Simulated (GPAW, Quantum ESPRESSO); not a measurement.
Consider Ca2NiN2 (I4/mmm).

```xyz
5
Lattice="-1.7860 1.7860 6.0973 1.7860 -1.7860 6.0973 1.7860 1.7860 -6.0973" Properties=species:S:1:pos:R:3 pbc="T T T"
Ni    0.0000    0.0000    0.0000
Ca    0.0000    0.0000    7.9653
Ca    0.0000    0.0000    4.2292
N     0.0000    0.0000   10.4469
N     0.0000    0.0000    1.7476
```

Absorber: atom 4, with 1 Ni at 1.75 Å (terminal, site symmetry 4mm). Method: GPAW, PBE, excited-electron core hole (neutral cell), 10-atom cell with 5.1 Å between holes, 5×4×5 k points, dipole transitions, Gaussian full width 0.9 eV up to 4 eV, rising linearly to 3.5 eV at 25 eV.

Where do the maxima of the N K edge fall?

Main maxima up to 24 eV above the zero (height): 0.3 eV (0.69), 4.5 eV (2.40), 6.9 eV (1.85), 10.3 eV (1.67) and 22.8 eV (1.29). A K edge sees empty p states; the first features are N p mixed into the empty d states of the Ni neighbours, and the broad ones above probably into the cations' higher empty bands. The total-energy difference is 395.20 eV. The functional leaves an error of a few eV in such absolute values.

The N K spectrum (energy from the lowest empty level; intensity scaled to a mean of 1 over the first 20 eV; polarised curves are means over the symmetry-equivalent atoms):

```csv
E (eV),isotropic,ε ⊥ c,ε ∥ c
-2.00,0.00,0.00,0.00
-1.25,0.00,0.00,0.00
-0.50,0.12,0.18,0.01
0.25,0.68,1.01,0.03
1.00,0.27,0.40,0.03
1.75,0.35,0.40,0.26
2.50,0.54,0.49,0.62
3.25,1.03,0.87,1.36
4.00,2.07,1.68,2.84
4.75,2.35,2.29,2.48
5.50,1.85,2.20,1.14
6.25,1.56,1.90,0.88
7.00,1.83,2.21,1.07
7.75,1.22,1.35,0.96
8.50,0.84,0.81,0.92
9.25,1.13,0.88,1.63
10.00,1.61,1.15,2.53
10.75,1.53,1.21,2.17
11.50,1.01,0.91,1.21
12.25,0.73,0.68,0.82
13.00,0.67,0.64,0.74
13.75,0.61,0.61,0.60
14.50,0.54,0.55,0.51
15.25,0.47,0.46,0.48
16.00,0.42,0.37,0.50
16.75,0.45,0.37,0.61
17.50,0.56,0.44,0.82
18.25,0.73,0.54,1.10
19.00,0.89,0.68,1.31
19.75,1.00,0.83,1.34
20.50,1.08,1.01,1.23
21.25,1.16,1.20,1.08
22.00,1.25,1.37,1.00
22.75,1.29,1.45,0.96
23.50,1.25,1.41,0.93
24.25,1.12,1.26,0.84
25.00,0.93,1.04,0.71
25.75,0.75,0.83,0.59
26.50,0.64,0.69,0.54
27.25,0.62,0.64,0.58
28.00,0.68,0.67,0.68
28.75,0.78,0.77,0.80
29.50,0.89,0.88,0.90
30.25,0.94,0.95,0.93
31.00,0.92,0.94,0.90
31.75,0.85,0.86,0.84
```

The hole lies in one spin channel, while the script sums the empty states of both and takes the lower zero; where the two channels are split, this blurs and shifts the curve. The spins start ferromagnetically in a simple order, which needn't be the measured one; gap and edge can depend on it. The holes are only 5.1 Å apart, so the shape is probably not converged with cell size; no larger cell was run here. The mesh is coarse (0.31 Å⁻¹ between points), so small maxima may be mesh ripples. Lifetime broadening is put in by hand, and intensities beyond about 20 eV depend on it and on the partial waves. The structure is a published determination, not relaxed.

Run times and hardware (GPAW, PBE, spin-polarised, Ca2NiN2, cutoff 500 eV), all on 4 MPI ranks of Arm Neoverse V2, shared host:

| run | atoms | k-mesh | spectrum's k-mesh | empty bands | core hole | wall time |
| --- | --- | --- | --- | --- | --- | --- |
| SCF | 5 | 5×5×5 | – | – | – | 51 s |
| core-level spectrum | 10 | 4×3×4 | 5×4×5 | 105 | XCH | 4.8 min |

[Banner, clock and machine lines of the logs are left out without a mark of their own.]

[Logs are printed without paths, hosts, clocks, repeated set-up lines and the standing remarks that a program may print on its own settings, such as how far it seeks lower states.]

[Hosts, paths, dates, database ids (printed as entryN), source tags and the programs' standing remarks are cut or masked in the printed files.]

[Lists of maxima count a maximum above −3 eV only where it reaches 4 % of the highest in the window and stands out from its surroundings by 2 % of it (1.5 % where it reaches 55 %); shoulders and weaker maxima are passed over, and of the rest the first, up to two pre-edge ones and the few strongest are named.]

[This study's Quantum ESPRESSO runs used version 7.5.]
